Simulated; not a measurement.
# Moving the knobs of a GW run on AgBr (Bromargyrite)

Aim: change settings of a G0W0 run on AgBr (Bromargyrite) and see what moves.

Calculated with an electronic-structure code; G0W0 on PBE, plane waves, PAW; PAW set soft_1.

In doubt: one-shot GW on d or f shells is unsure, so the values of those runs are not to be relied on; masses and optical values from hybrid runs of this build are listed as unsure (step 3), which bears on the screening that GW takes from such a start.

## Step 1: Starting point

Symmetry: Fm-3m, No. 225, cubic system. The conventional cell has a = 5.774 Å, b = 5.774 Å, c = 5.774 Å, α = 90.00°, β = 90.00°, γ = 90.00°. Ag has 6 Br at 2.89 Å nearest. Nearest to Br lie 6 Ag at 2.89 Å. Farther neighbours and most contacts between anions are not listed.

Structure file:

```cif
data_structure
_symmetry_space_group_name_H-M 'Fm-3m'
_symmetry_Int_Tables_number 225
_cell_length_a 5.7745
_cell_length_b 5.7745
_cell_length_c 5.7745
_cell_angle_alpha 90.000
_cell_angle_beta 90.000
_cell_angle_gamma 90.000
_cell_volume 192.55
loop_
_atom_site_label
_atom_site_type_symbol
_atom_site_symmetry_multiplicity
_atom_site_Wyckoff_symbol
_atom_site_fract_x
_atom_site_fract_y
_atom_site_fract_z
_atom_site_occupancy
Ag1 Ag 4 a 0.00000 0.00000 0.00000 1
Br1 Br 4 b 0.50000 0.00000 0.00000 1
```

The cell and positions come from the Crystallography Open Database and are kept as given unless a step says otherwise.

## Step 2: The base run: 4×4×4 mesh, 143 empty bands, screening to 120 eV, PAW set soft_1 files

G0W0 replaces the xc potential by the self-energy, built once from these orbitals. Only a window of levels is corrected, while the sums run over the empty bands that the input names. This step takes PAW set soft_1 files.

input.yaml

```yaml
crystal:
  lattice:
    - [0.0, 2.88725, 2.88725]
    - [2.88725, 0.0, 2.88725]
    - [2.88725, 2.88725, 0.0]
  atoms:
    - { symbol: Ag, position: [0.0, 0.0, 0.0] }
    - { symbol: Br, position: [0.5, 0.5, 0.5] }
kpoints:
  mp_grid: { grid: [4, 4, 4] }
hamiltonian:
  xc: pbe
  pseudopotentials: { kind: paw, paw: { folder: soft_1 } }
scf:
  occupations: { method: fixed }
gw:
  n_empty_bands: 143
  ecut_chi: 120
  qp_bands: [v2, c2]
  qp_kpoints: band_edges
  screening: { model: contour_deformation }
```

On the command line:

```
> dft run input.yaml --threads 3 --pin off --max-ram 92160MiB --backend cuda --events-out ev --progress --plain --runs-dir out --devices 1 --max-vram 13GiB
```

Numbers of over 12 decimals in the logs are rounded to 6 here.

Log:

```text
GPUs: using 1 of 1 available (devices: 1).
Engine: dft, x86_64-unknown-linux-gnu
Pseudopotentials: kind: paw
Pseudopotential: Ag, paw, valence charge 19, recommended cutoff 420 eV (normal), soft_1/Ag.paw
Pseudopotential: Br, paw, valence charge 7, recommended cutoff 420 eV (normal), soft_1/Br.paw
Functional definition: PBE
  parameter kappa = 0.804
  parameter beta = 0.066725
  exchange = pbe_x(kappa = kappa, mu = beta*pi^2/3)
  correlation = pbe_c(beta = beta)
device memory: the entry about to start is reckoned to put 0.8 GiB on a device that reports 48.7 GiB free (of which the cap on the GPU budget leaves the run 13.0 GiB)
GPU FFT provider: cuFFT
GPU libraries: cuBLAS 13.8.2, cuFFT 12.4.0, cuSOLVER 12.3.4
Crystal: 2 atoms, lattice volume = 48.137 Å³
Basis set: ecut = 420 eV, 941 PW (Γ)
Bands: 17, of which v1, the nominal top of the filled ones, is band 13 counted from 1 (12 counted from 0)
Symmetry: 48 space group operations
Space group: Fm-3m (ITA 225), of the structure as read, at distance tolerance 3.6e-5 Å
k-points: 8 of 64
Non-local potential: Ag, projectors of the file, l = 0: 3, l = 1: 2, l = 2: 2, l = 3: 1
Non-local potential: Br, projectors of the file, l = 0: 2, l = 1: 2, l = 2: 2
PAW form: soft (Blöchl's): semilocal exchange-correlation on the pseudo side does not see the compensation charge
PAW one-centre angular grid: Ag, 590 points (default); XC on 64 Gauss nodes
PAW one-centre angular grid: Br, 110 points (default); XC on 64 Gauss nodes
Initial density: superposition of atomic densities (chi_scale 0.1, normalization cell, long waves kept (reshape's long-wave potential 0.00 eV rms))
Initial wavefunctions: pseudopotential atomic-orbital guess
GPU buffer pool allocated for 27000 grid points (all kernels)
GPU transforms: local potential and band sums: pruned to the plane-wave sphere, on 27×27×27
Functional: x = pbe(κ = 0.804, μ = 0.219515), c = pbe(β = 0.066725)
SCF iter   1: F=—  HF=-10374.782537 eV  |F-HF|=—  |Δ(HF+E_count)|=         —  Δρ=4.36e-2  dr2=1.15e0  ethr=3.10e-3  ⟨swp⟩=4.1  Hψ=524  notcnv=0  defer=3
preconditioner: auto → none  [insulator: Δε(μ)=0.742 eV  Ē_g=11.025 eV  n_scr=14 (ndim 8)  ℏωp=22.7 eV  f_vac=0.009  ε∞_Penn≈5.2]
SCF iter   2: F=—  HF=-10374.490594 eV  |F-HF|=—  |Δ(HF+E_count)|=   2.92e-1  Δρ=2.65e-2  dr2=2.91e-1  ethr=3.10e-3  ⟨swp⟩=3.2  Hψ=328  notcnv=0  defer=11
SCF iter   3: F=—  HF=-10374.407343 eV  |F-HF|=—  |Δ(HF+E_count)|=   8.33e-2  Δρ=5.10e-3  dr2=4.10e-3  ethr=1.12e-3  ⟨swp⟩=2.1  Hψ=263  notcnv=0  defer=14
SCF iter   4: F=—  HF=-10374.410257 eV  |F-HF|=—  |Δ(HF+E_count)|=   2.91e-3  Δρ=1.72e-3  dr2=1.01e-3  ethr=1.58e-5  ⟨swp⟩=2.9  Hψ=222  notcnv=0  defer=14
[...]
E_nonlocal   = 85.708767
  E_hartree    = 1492.397414
  E_xc         = -354.179144
  E_vxc        = -307.801339  (∫ρ·V_xc dr)
  E_paw        = -6272.005539  (= ΣΔE_a)
  E_vpaw       = -509.537666  (= ΣTr[D̂ρ^β])
  E_aug_tail   = 0.000363  (compensation charges beyond the density's cutoff)
  E_ewald      = -2705.201259
  E_smearing   = -0.000000  (= −TS)
  E_closure    = 0.000000  (closes the sum)
  Σ components = -10374.410102   (vs F -10374.410102, Δ=0.00e0)
--- Band table (eV; the first three rows and the last of 8) ---
  k-point 0: bands = [... 9 lower, 5.1626, 6.0310, 6.0310, 6.0310, 8.5655, 17.8173, 17.8173, 17.8173]
  k-point 1: bands = [... 9 lower, 5.3050, 5.6349, 7.1528, 7.1528, 10.7507, 15.0484, 16.1293, 16.1293]
  k-point 2: bands = [... 9 lower, 5.4551, 5.7901, 7.8954, 7.8954, 11.6754, 14.3813, 14.6883, 14.6883]
  k-point 7: bands = [... 9 lower, 5.5624, 5.6582, 5.6582, 6.4076, 11.6511, 15.0285, 15.5660, 15.5660]
--- G₀W₀: contour deformation, 8 samples at zero and on the imaginary axis and 3 off it, 64 q-points, 143 empty bands' worth ---
  eigenvalues of the whole cell's RPA ε∞ on this k-mesh (on a slab, of 1 + 4πα/V) = 6.6732, 6.6732, 6.6732; static W/v taken at q = 0 is 0.149853
  bands read: the sum over 156 bands ends inside a degenerate multiplet in 2 slots, whose members it reads at an even weight; the widest, k=3: bands 156 to 157 (counted from 1) at 1/2 each
  gw.qp_kpoints: band_edges: 6 of 8 stored k-points solved, in 1 pass; an edge of the gap read off the rows below is read off those points alone
    valence top: of the k-points left out ik 7 came nearest to being solved in a further pass, in band 13 (counted from 1, as in the quasiparticle table): it holds the edge there only if its correction is more favourable than any solved in that band by at least 1.488 eV; those differ by 0.185 eV
    conduction bottom: of the k-points left out ik 3 came nearest to being solved in a further pass, in band 14 (counted from 1, as in the quasiparticle table): it holds the edge there only if its correction is more favourable than any solved in that band by at least 2.446 eV; those differ by 0.312 eV
    ik  band        ε_KS         Σx   Σc(E_QP)       V_xc       Z   E_QP_lin       E_QP  E_QP is
     0    12      6.0310   -19.7639     2.7404   -16.1937  0.7474     5.1842     5.2012  root
     0    13      6.0310   -19.7639     2.7404   -16.1937  0.7474     5.1842     5.2012  root
     0    14      8.5655    -8.4430    -3.9140   -12.5826  0.8026     8.7916     8.7911  root
     0    15     17.8173    -7.9087    -4.5761   -12.8013  0.7730    18.1364    18.1338  root
     1    12      7.1528   -26.3731     3.4792   -22.0823  0.7537     6.3274     6.3413  root
     1    13      7.1528   -26.3731     3.4792   -22.0823  0.7537     6.3274     6.3413  root
     1    14     10.7507    -9.4356    -3.9840   -13.6949  0.7916    11.0271    11.0261  root
     1    15     15.0484    -6.9107    -4.7378   -11.9056  0.7753    15.3067    15.3055  root
[...]
6    12      5.5549   -35.3165     5.7646   -28.5441  0.7200     4.5174     4.5472  root
     6    13      5.6457   -35.4782     5.8236   -28.7043  0.7126     4.6661     4.6954  root
     6    14      9.5228    -7.7801    -4.2061   -12.2809  0.7989     9.8185     9.8175  root
     6    15     14.9788    -8.6624    -3.8905   -12.7398  0.7938    15.1663    15.1658  root
[key lines of the parts left out:]
SCF converged after 8 iterations
Free energy (F): -10374.410102 eV
Fermi energy:    7.895365 eV
```

The job ended after 6.7 s (1 × NVIDIA H100 80GB HBM3 (shared by 6 runs) with 3 threads of AMD EPYC 7R13 (Zen 3), shared host; peak memory 1.1 GiB; 8.7 s of CPU time).

Numbers from this step:

```yaml
bands_summed: 156
rpa_eps_infinity_on_this_mesh_eigenvalues: 6.673, 6.673, 6.673
plane_waves_in_the_screening_matrix: 137
q_points_in_the_mesh: 64
g0w0_gap_on_the_mesh: 1.661 eV
k_of_the_valence_top: 0, 0, -0.5
k_of_the_conduction_bottom: 0, 0, 0
starting_gap_on_the_mesh: 0.6701 eV
z_at_the_valence_top: 0.7605
z_at_the_conduction_bottom: 0.8026
least_direct_g0w0_gap_on_the_computed_points: 3.590 eV
```

The gap on the mesh goes from 0.67 eV to 1.66 eV, a correction of +0.99 eV. Between the two edge states, bare exchange in place of the xc potential would open the gap by 8.42 eV, and correlation takes back 7.43 eV.

## Step 3: Variant: starting point

This step: G0W0 on r2SCAN0, plane waves, PAW; PAW set soft_1.

input.yaml, as its differences from that of step 2:

```diff
@@ -11,3 +11,3 @@
 hamiltonian:
-  xc: pbe
+  xc: r2scan0
   pseudopotentials: { kind: paw, paw: { folder: soft_1 } }
@@ -16,4 +16,4 @@
 gw:
-  n_empty_bands: 143
-  ecut_chi: 120
+  n_empty_bands: 109
+  ecut_chi: 100
   qp_bands: [v2, c2]
```

Log:

```text
GPUs: using 1 of 1 available (devices: 1).
[...]
davidson cushion auto → on  (no smearing: the cushion is to keep the highest requested band from converging to the state above it; pin scf.eigensolver.cushion to override)
[...]
GPU FFT provider: cuFFT
GPU libraries: cuBLAS 13.8.2, cuFFT 12.4.0, cuSOLVER 12.3.4
Crystal: 2 atoms, lattice volume = 48.137 Å³
Basis set: ecut = 500 eV, 1243 PW (Γ), exchange–correlation on 120×120×120 points (64 copies of the dense FFT grid, shifted against one another)
Bands: 17, of which v1, the nominal top of the filled ones, is band 13 counted from 1 (12 counted from 0)
[... 1 set-up line as in the run before ...]
[...]
k-points: 8 of 64
[...]
GPU buffer pool allocated for 27000 grid points (all kernels)
[...]
iter 1 solved again at ethr=4.60e-3 eV; its pass at ethr=1.00e-1 eV (dr2=1.20e0 eV) is discarded
[...]
SCF iter   5: F=-10397.764067 eV  HF=-10397.764107 eV  |F-HF|=3.98e-5  |Δ(HF+E_count)|=   2.47e-4  Δρ=3.34e-4  dr2=6.78e-5  dr2_τ=1.62e-6  ethr=3.67e-6  ⟨swp⟩=3.0  Hψ=326  notcnv=0
SCF 1 stopped early in 5 iterations: F = -10397.764067 eV  dr2 = 6.78e-5
[...]
GPU FFT provider: cuFFT
GPU libraries: cuBLAS 13.8.2, cuFFT 12.4.0, cuSOLVER 12.3.4
[...]
GPU buffer pool allocated for 27000 grid points (all kernels)
[...]
Free energy (F): -10396.887910 eV
Frozen-core exchange: fock
[...]
Internal energy: -10396.887910 eV  (E = F + TS)
E sigma→0 (E₀):  -10396.887910 eV
Fermi energy:    6.369463 eV
[...]
--- Band table (eV; the first three rows and the last of 8) ---
  k-point 0: bands = [... 9 lower, 3.0450, 4.5863, 4.5863, 4.5863, 9.4953, 18.7929]
  k-point 1: bands = [... 9 lower, 3.1833, 3.7983, 5.6184, 5.6184, 11.6775, 16.0817]
  k-point 2: bands = [... 9 lower, 3.3298, 3.8387, 6.3695, 6.3695, 12.4468, 15.7686]
  k-point 7: bands = [... 9 lower, 3.4388, 3.7387, 3.7387, 4.8117, 12.7174, 16.2576]
  guard bands above this table: 2 of the run's 17 bands. The solve was not asked for them (output.publish_guard_bands: true or output.eigenvalues: true publishes all)
[...]
0    12      4.5863   -19.8303     2.2629   -17.6783  0.8116     4.6971     4.6972  root
     0    13      4.5863   -19.8303     2.2629   -17.6783  0.8116     4.6971     4.6972  root
     0    14      9.4953    -7.9143    -3.6709   -11.5123  0.8511     9.4225     9.4224  root
     0    15     18.7929    -7.4677    -3.9435   -11.4099  0.8295    18.7917    18.7917  root
     1    12      5.6184   -25.2752     2.7618   -22.7456  0.8155     5.8500     5.8505  root
     1    13      5.6184   -25.2752     2.7618   -22.7456  0.8155     5.8500     5.8505  root
     1    14     11.6775    -8.4995    -3.6911   -12.1630  0.8444    11.6499    11.6499  root
     1    15     16.0817    -6.5554    -4.0879   -10.5548  0.8302    15.9932    15.9931  root
[...]
6    12      3.6269   -19.0933     2.4080   -16.7469  0.8046     3.6885     3.6885  root
     6    13      3.6269   -19.0933     2.4080   -16.7469  0.8046     3.6885     3.6885  root
     6    14     10.5642    -7.3402    -3.8660   -11.1457  0.8481    10.5037    10.5037  root
     6    15     15.6233    -7.8751    -3.4660   -11.3639  0.8459    15.6461    15.6461  root
```

It took 24 s on 1 × NVIDIA H100 80GB HBM3 (shared by 6 runs) with 3 threads; peak memory 1.2 GiB.

The G0W0 gap on the mesh is 2.749 eV.

Against the base:

```csv
setting,base,variant
start,PBE,r2SCAN0
empty bands,143,109
screening cutoff (eV),120,100
```

```csv
quantity,variant,base
starting gap on the mesh,3.126,0.670
G0W0 gap on the mesh,2.749,1.661
least direct G0W0 gap on the computed points,4.725,3.590
Z at the valence top,0.819,0.760
Z at the conduction bottom,0.851,0.803
```

## Step 4: Results

```
base           : 1.66 eV, 6.7 s
starting point : 2.75 eV, 24 s
```

What this shows: Starting point: the gap moves by +1.09 eV and the time by a factor of 3.6 (the plane-wave cutoff goes from 420 to 500 eV). The variant differs from the base in start, empty bands and screening cutoff together, so the change can't be laid to one of them. All runs here use a coarse mesh and modest cutoffs; they test settings and are not final values. The 4×4×4 mesh is coarse for this cell (its supercell is 16 Å along the shortest edge). The RPA ε∞ on it, from the PBE start, is 6.67; such meshes misread the long-range screening, most where the gap is narrow. A d shell, filled or nearly so, lies near the gap. One-shot GW converges very slowly in bands there, not always from below, and on a semilocal start the gap tends to come out low; starts rich in exact exchange can overshoot instead. The many-body steps are scalar-relativistic: spin-orbit coupling is not in them.

[Paths, hosts, dates, memory and timing lines, banners, echoed tables and standing remarks are left out of the program output.]

[Logs are printed without paths, hosts, clocks, repeated set-up lines and the standing remarks that a program may print on its own settings, such as how far it seeks lower states.]

[Runs of the session that timed out or met a known fault of the program may be left out.]

[Cells called generated may have been cut or substituted from an entry of the Crystallography Open Database or the Materials Project.]

[Hosts, paths, dates, database ids (printed as entryN), source tags and the programs' standing remarks are cut or masked in the printed files.]
